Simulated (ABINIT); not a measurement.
# Quasiparticle gap of FeS2 (Marcasite) in ABINIT, part 2 of 3

How does a plane-wave GW calculation on FeS2 (Marcasite) run from the first input to the gap?

ABINIT 10.8.3; PBE and many-body steps on it, plane waves. Known limits of the many-body steps: not at the basis limit; no spin polarisation; d states lean on the start; coarse k mesh.

So far. Step 2 (Ground state): The gap is indirect, with the least direct gap 0.27 eV higher.

**3. Bands along the symmetry lines**

Level of this step: DFT, PBE, plane waves, norm-conserving pseudopotentials (ABINIT).

The cheap functional maps the bands first; the places of the edges decide which points the dearer methods must see.

Input file run.abi:

```
acell 3*1.0 Angstrom
rprim 
  4.444600000000 0.000000000000 0.000000000000
  0.000000000000 5.424600000000 0.000000000000
  0.000000000000 0.000000000000 3.386400000000
ntypat 2
znucl 26 16
natom 6
typat 1 1 2 2 2 2
xred 
  0.000000000000 0.000000000000 0.000000000000
  0.500000000000 0.500000000000 0.500000000000
  0.200400000000 0.378700000000 0.000000000000
  0.799600000000 0.621300000000 0.000000000000
  0.700400000000 0.121300000000 0.500000000000
  0.299600000000 0.878700000000 0.500000000000
pp_dirpath "pseudos"
pseudos "Fe.upf, S.upf"
ecut 41
iscf -2
irdden 1
kptopt 0
nkpt 100
kpt 
  0.00000000 0.00000000 0.00000000
  0.06250000 0.00000000 0.00000000
  0.12500000 0.00000000 0.00000000
  0.18750000 0.00000000 0.00000000
  0.25000000 0.00000000 0.00000000
  0.31250000 0.00000000 0.00000000
  0.37500000 0.00000000 0.00000000
  0.43750000 0.00000000 0.00000000
  0.50000000 0.00000000 0.00000000
  0.50000000 0.06250000 0.00000000
  0.50000000 0.12500000 0.00000000
  0.50000000 0.18750000 0.00000000
  0.50000000 0.25000000 0.00000000
  0.50000000 0.31250000 0.00000000
  0.50000000 0.37500000 0.00000000
  0.50000000 0.43750000 0.00000000
  0.50000000 0.50000000 0.00000000
  0.43750000 0.50000000 0.00000000
  0.37500000 0.50000000 0.00000000
  0.31250000 0.50000000 0.00000000
  0.25000000 0.50000000 0.00000000
  0.18750000 0.50000000 0.00000000
  0.12500000 0.50000000 0.00000000
  0.06250000 0.50000000 0.00000000
  0.00000000 0.50000000 0.00000000
  0.00000000 0.43750000 0.00000000
  0.00000000 0.37500000 0.00000000
  0.00000000 0.31250000 0.00000000
  0.00000000 0.25000000 0.00000000
  0.00000000 0.18750000 0.00000000
  0.00000000 0.12500000 0.00000000
  0.00000000 0.06250000 0.00000000
  0.00000000 0.00000000 0.00000000
  0.00000000 0.00000000 0.06250000
  0.00000000 0.00000000 0.12500000
  0.00000000 0.00000000 0.18750000
  0.00000000 0.00000000 0.25000000
  0.00000000 0.00000000 0.31250000
  0.00000000 0.00000000 0.37500000
  0.00000000 0.00000000 0.43750000
  0.00000000 0.00000000 0.50000000
  0.06250000 0.00000000 0.50000000
  0.12500000 0.00000000 0.50000000
  0.18750000 0.00000000 0.50000000
  0.25000000 0.00000000 0.50000000
  0.31250000 0.00000000 0.50000000
  0.37500000 0.00000000 0.50000000
  0.43750000 0.00000000 0.50000000
  0.50000000 0.00000000 0.50000000
  0.50000000 0.06250000 0.50000000
  0.50000000 0.12500000 0.50000000
  0.50000000 0.18750000 0.50000000
  0.50000000 0.25000000 0.50000000
  0.50000000 0.31250000 0.50000000
  0.50000000 0.37500000 0.50000000
  0.50000000 0.43750000 0.50000000
  0.50000000 0.50000000 0.50000000
  0.43750000 0.50000000 0.50000000
  0.37500000 0.50000000 0.50000000
  0.31250000 0.50000000 0.50000000
  0.25000000 0.50000000 0.50000000
  0.18750000 0.50000000 0.50000000
  0.12500000 0.50000000 0.50000000
  0.06250000 0.50000000 0.50000000
  0.00000000 0.50000000 0.50000000
  0.00000000 0.43750000 0.50000000
  0.00000000 0.37500000 0.50000000
  0.00000000 0.31250000 0.50000000
  0.00000000 0.25000000 0.50000000
  0.00000000 0.18750000 0.50000000
  0.00000000 0.12500000 0.50000000
  0.00000000 0.06250000 0.50000000
  0.00000000 0.00000000 0.50000000
  0.50000000 0.00000000 0.00000000
  0.50000000 0.00000000 0.06250000
  0.50000000 0.00000000 0.12500000
  0.50000000 0.00000000 0.18750000
  0.50000000 0.00000000 0.25000000
  0.50000000 0.00000000 0.31250000
  0.50000000 0.00000000 0.37500000
  0.50000000 0.00000000 0.43750000
  0.50000000 0.00000000 0.50000000
  0.00000000 0.50000000 0.00000000
  0.00000000 0.50000000 0.06250000
  0.00000000 0.50000000 0.12500000
  0.00000000 0.50000000 0.18750000
  0.00000000 0.50000000 0.25000000
  0.00000000 0.50000000 0.31250000
  0.00000000 0.50000000 0.37500000
  0.00000000 0.50000000 0.43750000
  0.00000000 0.50000000 0.50000000
  0.50000000 0.50000000 0.00000000
  0.50000000 0.50000000 0.06250000
  0.50000000 0.50000000 0.12500000
  0.50000000 0.50000000 0.18750000
  0.50000000 0.50000000 0.25000000
  0.50000000 0.50000000 0.31250000
  0.50000000 0.50000000 0.37500000
  0.50000000 0.50000000 0.43750000
  0.50000000 0.50000000 0.50000000
istwfk *1
nband 35
nbdbuf 2
tolwfr 1e-08
nstep 40
prtwf 0
prtvol 0
indata_prefix "in"
outdata_prefix "out"
tmpdata_prefix "tmp"
```

Started as:

```console
OMP_NUM_THREADS=1 mpirun -n 16 abinit run.abi > log
```

Numbers of over 12 decimals in the logs are rounded to 6 here.

What it wrote:

```text
.Version 10.8.3 of ABINIT. v10.8.2 released Aug 2026.

 Symmetries : space group Pn n m (# 58); Bravais oP (primitive ortho.)
[... echo of the input left out ...]
== DATASET  1 ==================================================================
-   mpi_nproc: 16, omp_nthreads: 1 (-1 if OMP is not activated)

--- !DatasetInfo
iteration_state: {dtset: 1, }
dimensions: {natom: 6, nkpt: 100, mband: 35, nsppol: 1, nspinor: 1, nspden: 1, mpw: 6944, }
cutoff_energies: {ecut:  41.0, pawecutdg:  -1.0, }
electrons: {nelect:   5.60000000E+01, charge:   0.00000000E+00, occopt:   1.00000000E+00, tsmear:   1.00000000E-02, }

 Real(R)+Recip(G) space primitive vectors, cartesian coordinates (Bohr,Bohr^-1):
 R(1)=  8.3990767  0.0000000  0.0000000  G(1)=  0.1190607  0.0000000  0.0000000
 R(2)=  0.0000000 10.2510083  0.0000000  G(2)=  0.0000000  0.0975514  0.0000000
 R(3)=  0.0000000  0.0000000  6.3993686  G(3)=  0.0000000  0.0000000  0.1562654
 Unit cell volume ucvol=  5.5097927E+02 bohr^3
 Angles (23,13,12)=  9.00000000E+01  9.00000000E+01  9.00000000E+01 degrees

 getcut: wavevector=  0.0000  0.0000  0.0000  ngfft=  50  60  40
         ecut(hartree)=     41.000   => boxcut(ratio)=   2.03062

--- Pseudopotential description ------------------------------------------------
- Fe Generated using ONCVPSP code by D. R. Hamann
- 26.00000  16.00000  171031                  znucl, zion, pspdat
12 -101130 2 -1 1426                          pspcod,pspxc,lmax,lloc,mmax
     nproj     2     2     2
  pspatm : epsatm=   15.00261711
         --- l  ekb(1:nproj) -->
             0   10.165788    1.464615
             1    1.604130   -0.486925
             2   -5.507915   -2.033348
 pspatm: atomic psp has been read  and splines computed

- S Generated using ONCVPSP code by D. R. Hamann
- 16.00000   6.00000  171031                  znucl, zion, pspdat
12 -101130 2 -1 1146                          pspcod,pspxc,lmax,lloc,mmax
     nproj     2     2     2
  pspatm : epsatm=    9.01821529
         --- l  ekb(1:nproj) -->
[...]
pspatm: atomic psp has been read  and splines computed

--------------------------------------------------------------------------------

================================================================================
 prteigrs : about to open file out_EIG
 Non-SCF case, kpt    1 (  0.00000  0.00000  0.00000), residuals and eigenvalues=
  2.85E-09  5.11E-09  3.39E-09  7.50E-09  3.89E-09  4.01E-09  3.70E-09  6.02E-09
  4.69E-09  5.32E-09  6.33E-09  6.04E-09  6.78E-09  4.97E-09  5.89E-09  8.94E-09
  6.65E-09  7.09E-09  9.10E-09  6.55E-09  9.80E-09  6.66E-09  2.37E-09  3.10E-09
[...]
-2.8419E+00 -2.8419E+00 -1.5989E+00 -1.5989E+00 -1.5949E+00 -1.5948E+00
 -1.5932E+00 -1.5932E+00 -2.7800E-01 -1.9568E-01 -1.1801E-01 -9.2644E-02
  5.9844E-02  1.1870E-01  1.3047E-01  1.5480E-01  1.8627E-01  1.8927E-01
[...]
4.1691E-01  4.1691E-01  4.2862E-01  4.2862E-01  5.8185E-01
 Non-SCF case, kpt  100 (  0.50000  0.50000  0.50000), residuals and eigenvalues=
[...]
2.0486E-01  2.0486E-01  2.4158E-01  2.4158E-01  2.9121E-01  2.9121E-01
  3.1914E-01  3.1914E-01  3.2985E-01  3.2985E-01  4.0217E-01  4.0217E-01
  4.1485E-01  4.1485E-01  4.3096E-01  4.3096E-01  5.7807E-01

--- !ResultsGS
iteration_state: {dtset: 1, }
comment   : Summary of ground state results
lattice_vectors:
- [  8.3990767,   0.0000000,   0.0000000, ]
- [  0.0000000,  10.2510083,   0.0000000, ]
- [  0.0000000,   0.0000000,   6.3993686, ]
lattice_lengths: [   8.39908,   10.25101,    6.39937, ]
lattice_angles: [ 90.000,  90.000,  90.000, ] # degrees, (23, 13, 12)
lattice_volume:   5.5097927E+02
convergence: {deltae:  0.000E+00, res2:  0.000E+00, residm:  9.992E-09, diffor:  0.000E+00, }
etotal    :  -2.94929740E+02
entropy   :   0.00000000E+00
fermie    :   3.40295897E-01
cartesian_stress_tensor: null
pressure_GPa: null
xred      :
- [  0.0000E+00,   0.0000E+00,   0.0000E+00, Fe]
- [  5.0000E-01,   5.0000E-01,   5.0000E-01, Fe]
- [  2.0040E-01,   3.7870E-01,   0.0000E+00,  S]
- [  7.9960E-01,   6.2130E-01,   0.0000E+00,  S]
- [  7.0040E-01,   1.2130E-01,   5.0000E-01,  S]
- [  2.9960E-01,   8.7870E-01,   5.0000E-01,  S]
cartesian_forces: null
force_length_stats: {min: null, max: null, mean: null, }

 Integrated electronic density in atomic spheres:
 ------------------------------------------------
 Atom  Sphere_radius  Integrated_density
[...]
================================================================================

 ----iterations are completed or convergence reached----

 Mean square residual over all n,k,spin=   52.932E-10; max=  99.920E-10
 reduced coordinates (array xred) for    6 atoms
[...]
cartesian coordinates (angstrom) at end:
    1      0.000000     0.000000     0.000000
    2      2.222300     2.712300     1.693200
    3      0.890698     2.054296     0.000000
    4      3.553902     3.370304     0.000000
    5      3.112998     0.658004     1.693200
    6      1.331602     4.766596     1.693200
 length scales=  1.889726125908  1.889726125908  1.889726125908 bohr
              =  1.000000000000  1.000000000000  1.000000000000 angstroms
 prteigrs : about to open file out_EIG
 Eigenvalues (hartree) for nkpt= 100  k points:
 kpt#   1, nband= 35, wtk=  1.00000, kpt=  0.0000  0.0000  0.0000 (reduced coord)
[...]
kpt#   2, nband= 35, wtk=  1.00000, kpt=  0.0625  0.0000  0.0000 (reduced coord)
[...]
kpt#   3, nband= 35, wtk=  1.00000, kpt=  0.1250  0.0000  0.0000 (reduced coord)
[...]
kpt#  99, nband= 35, wtk=  1.00000, kpt=  0.5000  0.5000  0.4375 (reduced coord)
[...]
0.42862    0.42862    0.58185
 kpt# 100, nband= 35, wtk=  1.00000, kpt=  0.5000  0.5000  0.5000 (reduced coord)
[...]
0.20192    0.20192    0.20486    0.20486    0.24158    0.24158    0.29121    0.29121
   0.31914    0.31914    0.32985    0.32985    0.40217    0.40217    0.41485    0.41485
   0.43096    0.43096    0.57807

== END DATASET(S) ==============================================================
================================================================================

 -outvars: echo values of variables after computation  --------
            nband          35
             nkpt         100
          spgroup          58
 [... the other variables as echoed above ...]

 Calculation completed.
```

The job ended after 52 s (16 MPI ranks of Arm Neoverse V2, shared host; peak memory 1.4 GiB; 14 min of CPU time).

This step gave:

```
gap                        : 0.7859 eV
k of the valence top       : 0.4375, 0, 0
k of the conduction bottom : 0, 0.5, 0.5
least direct gap           : 1.083 eV
```

The gap is 0.786 eV, −0.044 eV from the run before at this level.

Electronic bands along the path, in eV, zero at the top of the highest filled band:

| point | band 25 | band 26 | band 27 | band 28 | band 29 | band 30 | band 31 | band 32 |
| --- | --- | --- | --- | --- | --- | --- | --- | --- |
| Γ | -0.98 | -0.75 | -0.72 | -0.55 | 1.19 | 1.37 | 2.74 | 3.02 |
| halfway | -0.84 | -0.75 | -0.72 | -0.41 | 1.49 | 1.77 | 2.07 | 2.15 |
| X | -0.67 | -0.67 | -0.12 | -0.12 | 1.66 | 1.66 | 1.94 | 1.94 |
| halfway | -0.79 | -0.79 | -0.45 | -0.45 | 1.69 | 1.69 | 1.75 | 1.75 |
| S | -1.11 | -1.11 | -0.89 | -0.89 | 1.30 | 1.30 | 1.83 | 1.83 |
| halfway | -0.84 | -0.84 | -0.47 | -0.47 | 1.39 | 1.39 | 2.30 | 2.30 |
| Y | -0.83 | -0.83 | -0.34 | -0.34 | 1.10 | 1.10 | 2.36 | 2.36 |
| halfway | -0.97 | -0.76 | -0.57 | -0.56 | 1.12 | 1.21 | 2.65 | 2.67 |
| Γ | -0.98 | -0.75 | -0.72 | -0.55 | 1.19 | 1.37 | 2.74 | 3.02 |
| halfway | -0.95 | -0.95 | -0.18 | -0.07 | 1.50 | 1.60 | 1.67 | 2.40 |
| Z | -0.92 | -0.92 | -0.38 | -0.38 | 1.38 | 1.38 | 1.60 | 1.60 |
| halfway | -0.84 | -0.84 | -0.33 | -0.33 | 1.26 | 1.26 | 1.80 | 1.80 |
| U | -0.77 | -0.77 | -0.31 | -0.31 | 1.46 | 1.46 | 1.98 | 1.98 |
| halfway | -0.89 | -0.89 | -0.32 | -0.32 | 1.50 | 1.50 | 1.86 | 1.86 |
| R | -0.62 | -0.62 | -0.33 | -0.33 | 1.64 | 1.64 | 1.98 | 1.98 |
| halfway | -1.08 | -1.08 | -0.34 | -0.34 | 1.15 | 1.15 | 2.15 | 2.15 |
| T | -1.41 | -1.41 | -0.35 | -0.35 | 0.79 | 0.79 | 2.07 | 2.07 |
| halfway | -1.00 | -1.00 | -0.36 | -0.36 | 1.03 | 1.03 | 1.92 | 1.92 |
| Z | -0.92 | -0.92 | -0.38 | -0.38 | 1.38 | 1.38 | 1.60 | 1.60 |
| jump to X | -0.67 | -0.67 | -0.12 | -0.12 | 1.66 | 1.66 | 1.94 | 1.94 |
| halfway | -0.88 | -0.88 | -0.24 | -0.24 | 1.02 | 1.02 | 2.23 | 2.23 |
| U | -0.77 | -0.77 | -0.31 | -0.31 | 1.46 | 1.46 | 1.98 | 1.98 |
| jump to Y | -0.83 | -0.83 | -0.34 | -0.34 | 1.10 | 1.10 | 2.36 | 2.36 |
| halfway | -0.93 | -0.93 | -0.02 | -0.02 | 1.31 | 1.31 | 1.78 | 1.78 |
| T | -1.41 | -1.41 | -0.35 | -0.35 | 0.79 | 0.79 | 2.07 | 2.07 |
| jump to S | -1.11 | -1.11 | -0.89 | -0.89 | 1.30 | 1.30 | 1.83 | 1.83 |

**4. Empty states on the mesh, 4×2×4 mesh, 139 bands**

The sums over transitions need many empty states on a uniform mesh; this step solves for them.

Input file run.abi:

```
acell 3*1.0 Angstrom
rprim 
  4.444600000000 0.000000000000 0.000000000000
  0.000000000000 5.424600000000 0.000000000000
  0.000000000000 0.000000000000 3.386400000000
ntypat 2
znucl 26 16
natom 6
typat 1 1 2 2 2 2
xred 
  0.000000000000 0.000000000000 0.000000000000
  0.500000000000 0.500000000000 0.500000000000
  0.200400000000 0.378700000000 0.000000000000
  0.799600000000 0.621300000000 0.000000000000
  0.700400000000 0.121300000000 0.500000000000
  0.299600000000 0.878700000000 0.500000000000
pp_dirpath "pseudos"
pseudos "Fe.upf, S.upf"
ecut 41
ngkpt 4 2 4
nshiftk 1
shiftk 0 0 0
kptopt 1
chksymbreak 0
iscf -2
irdden 1
istwfk *1
nband 139
nbdbuf 12
tolwfr 1e-09
nstep 60
prtvol 0
indata_prefix "in"
outdata_prefix "out"
tmpdata_prefix "tmp"
```

What it wrote:

```text
.Version 10.8.3 of ABINIT. v10.8.2 released Aug 2026.

 Symmetries : space group Pn n m (# 58); Bravais oP (primitive ortho.)
[... echo of the input left out ...]
== DATASET  1 ==================================================================
-   mpi_nproc: 16, omp_nthreads: 1 (-1 if OMP is not activated)
-    --> not optimal distribution: autoparal keyword recommended in input file <--

--- !DatasetInfo
iteration_state: {dtset: 1, }
dimensions: {natom: 6, nkpt: 18, mband: 139, nsppol: 1, nspinor: 1, nspden: 1, mpw: 6944, }
cutoff_energies: {ecut:  41.0, pawecutdg:  -1.0, }
electrons: {nelect:   5.60000000E+01, charge:   0.00000000E+00, occopt:   1.00000000E+00, tsmear:   1.00000000E-02, }

 Real(R)+Recip(G) space primitive vectors, cartesian coordinates (Bohr,Bohr^-1):
 R(1)=  8.3990767  0.0000000  0.0000000  G(1)=  0.1190607  0.0000000  0.0000000
 R(2)=  0.0000000 10.2510083  0.0000000  G(2)=  0.0000000  0.0975514  0.0000000
 R(3)=  0.0000000  0.0000000  6.3993686  G(3)=  0.0000000  0.0000000  0.1562654
 Unit cell volume ucvol=  5.5097927E+02 bohr^3
 Angles (23,13,12)=  9.00000000E+01  9.00000000E+01  9.00000000E+01 degrees

 getcut: wavevector=  0.0000  0.0000  0.0000  ngfft=  50  60  40
         ecut(hartree)=     41.000   => boxcut(ratio)=   2.03062

--- Pseudopotential description ------------------------------------------------
- Fe Generated using ONCVPSP code by D. R. Hamann
- 26.00000  16.00000  171031                  znucl, zion, pspdat
12 -101130 2 -1 1426                          pspcod,pspxc,lmax,lloc,mmax
     nproj     2     2     2
  pspatm : epsatm=   15.00261711
         --- l  ekb(1:nproj) -->
             0   10.165788    1.464615
             1    1.604130   -0.486925
             2   -5.507915   -2.033348
 pspatm: atomic psp has been read  and splines computed

- S Generated using ONCVPSP code by D. R. Hamann
- 16.00000   6.00000  171031                  znucl, zion, pspdat
12 -101130 2 -1 1146                          pspcod,pspxc,lmax,lloc,mmax
     nproj     2     2     2
  pspatm : epsatm=    9.01821529
         --- l  ekb(1:nproj) -->
[...]
pspatm: atomic psp has been read  and splines computed

--------------------------------------------------------------------------------

================================================================================
 prteigrs : about to open file out_EIG
 Non-SCF case, kpt    1 (  0.00000  0.00000  0.00000), residuals and eigenvalues=
  3.05E-10  3.99E-10  1.62E-10  1.97E-10  2.21E-10  1.24E-10  2.71E-10  2.34E-10
  1.29E-10  1.47E-10  1.90E-10  5.79E-10  5.88E-10  3.07E-10  2.37E-10  5.58E-10
  9.56E-10  6.49E-10  2.01E-10  1.58E-10  6.68E-10  2.67E-10  6.88E-10  3.91E-10
[...]
-2.8419E+00 -2.8419E+00 -1.5989E+00 -1.5989E+00 -1.5949E+00 -1.5948E+00
 -1.5932E+00 -1.5932E+00 -2.7800E-01 -1.9568E-01 -1.1801E-01 -9.2644E-02
  5.9844E-02  1.1870E-01  1.3047E-01  1.5480E-01  1.8627E-01  1.8927E-01
[...]
2.2964E+00  2.3030E+00  2.3478E+00  2.3534E+00  2.3568E+00  2.3912E+00
  2.3959E+00  2.4136E+00  2.4294E+00  2.4326E+00  2.4492E+00  2.4863E+00
  2.4888E+00
 prteigrs : prtvol=0 or 1, do not print more k-points.

--- !ResultsGS
iteration_state: {dtset: 1, }
comment   : Summary of ground state results
lattice_vectors:
- [  8.3990767,   0.0000000,   0.0000000, ]
- [  0.0000000,  10.2510083,   0.0000000, ]
- [  0.0000000,   0.0000000,   6.3993686, ]
lattice_lengths: [   8.39908,   10.25101,    6.39937, ]
lattice_angles: [ 90.000,  90.000,  90.000, ] # degrees, (23, 13, 12)
lattice_volume:   5.5097927E+02
convergence: {deltae:  0.000E+00, res2:  0.000E+00, residm:  9.972E-10, diffor:  0.000E+00, }
etotal    :  -2.94929740E+02
entropy   :   0.00000000E+00
fermie    :   3.40295897E-01
cartesian_stress_tensor: null
pressure_GPa: null
xred      :
- [  0.0000E+00,   0.0000E+00,   0.0000E+00, Fe]
- [  5.0000E-01,   5.0000E-01,   5.0000E-01, Fe]
- [  2.0040E-01,   3.7870E-01,   0.0000E+00,  S]
- [  7.9960E-01,   6.2130E-01,   0.0000E+00,  S]
- [  7.0040E-01,   1.2130E-01,   5.0000E-01,  S]
- [  2.9960E-01,   8.7870E-01,   5.0000E-01,  S]
cartesian_forces: null
force_length_stats: {min: null, max: null, mean: null, }

 Integrated electronic density in atomic spheres:
 ------------------------------------------------
 Atom  Sphere_radius  Integrated_density
[...]
================================================================================

 ----iterations are completed or convergence reached----

 Mean square residual over all n,k,spin=   45.909E-11; max=  99.720E-11
 reduced coordinates (array xred) for    6 atoms
[...]
0.299600000000      0.878700000000      0.500000000000

 cartesian coordinates (angstrom) at end:
    1      0.000000     0.000000     0.000000
    2      2.222300     2.712300     1.693200
    3      0.890698     2.054296     0.000000
    4      3.553902     3.370304     0.000000
    5      3.112998     0.658004     1.693200
    6      1.331602     4.766596     1.693200
 length scales=  1.889726125908  1.889726125908  1.889726125908 bohr
              =  1.000000000000  1.000000000000  1.000000000000 angstroms
 prteigrs : about to open file out_EIG
 Eigenvalues (hartree) for nkpt=  18  k points:
 kpt#   1, nband=139, wtk=  0.03125, kpt=  0.0000  0.0000  0.0000 (reduced coord)
[...]
2.23084    2.23243    2.23588    2.25172    2.25731    2.25803    2.29637    2.30302
   2.34777    2.35336    2.35682    2.39115    2.39587    2.41357    2.42937    2.43256
   2.44922    2.48630    2.48876
 prteigrs : prtvol=0 or 1, do not print more k-points.

== END DATASET(S) ==============================================================
================================================================================

 -outvars: echo values of variables after computation  --------
            nband         139
             nkpt          18
          spgroup          58
 [... the other variables as echoed above ...]

 Calculation completed.
```

Elapsed: 69 s, on 16 MPI ranks; peak memory 1.4 GiB; 18 min of CPU time.

This step gave:

| Quantity | Value |
| --- | --- |
| gap | 0.8106 eV |
| k of the valence top | 0, 0.5, 0.25 |
| k of the conduction bottom | 0, 0.5, 0.5 |
| least direct gap | 1.134 eV |
| k points computed | 18 |
| lowest point of the top converged band, above the valence top | 52.7626 eV |

On this mesh the gap is 0.811 eV.

[end of part 2 of 3]

[Paths, hosts, dates, memory and timing lines, banners, echoed tables and standing remarks are left out of the program output.]

[Logs are printed without paths, hosts, clocks, repeated set-up lines and the standing remarks that a program may print on its own settings, such as how far it seeks lower states.]

[Runs of the session that timed out or met a known fault of the program may be left out.]

[Hosts, paths, dates, database ids (printed as entryN), source tags and the programs' standing remarks are cut or masked in the printed files.]

[G0W0 gaps are taken among the corrected bands and points alone; a level outside them can change the order at an edge.]

[Where the unnamed code stands beside ABINIT at settings called matched, ABINIT's density can come from a denser mesh and the files from another edition; pairs whose starting gaps differed by over 0.03 eV were left out, so agreement reads better than it is.]
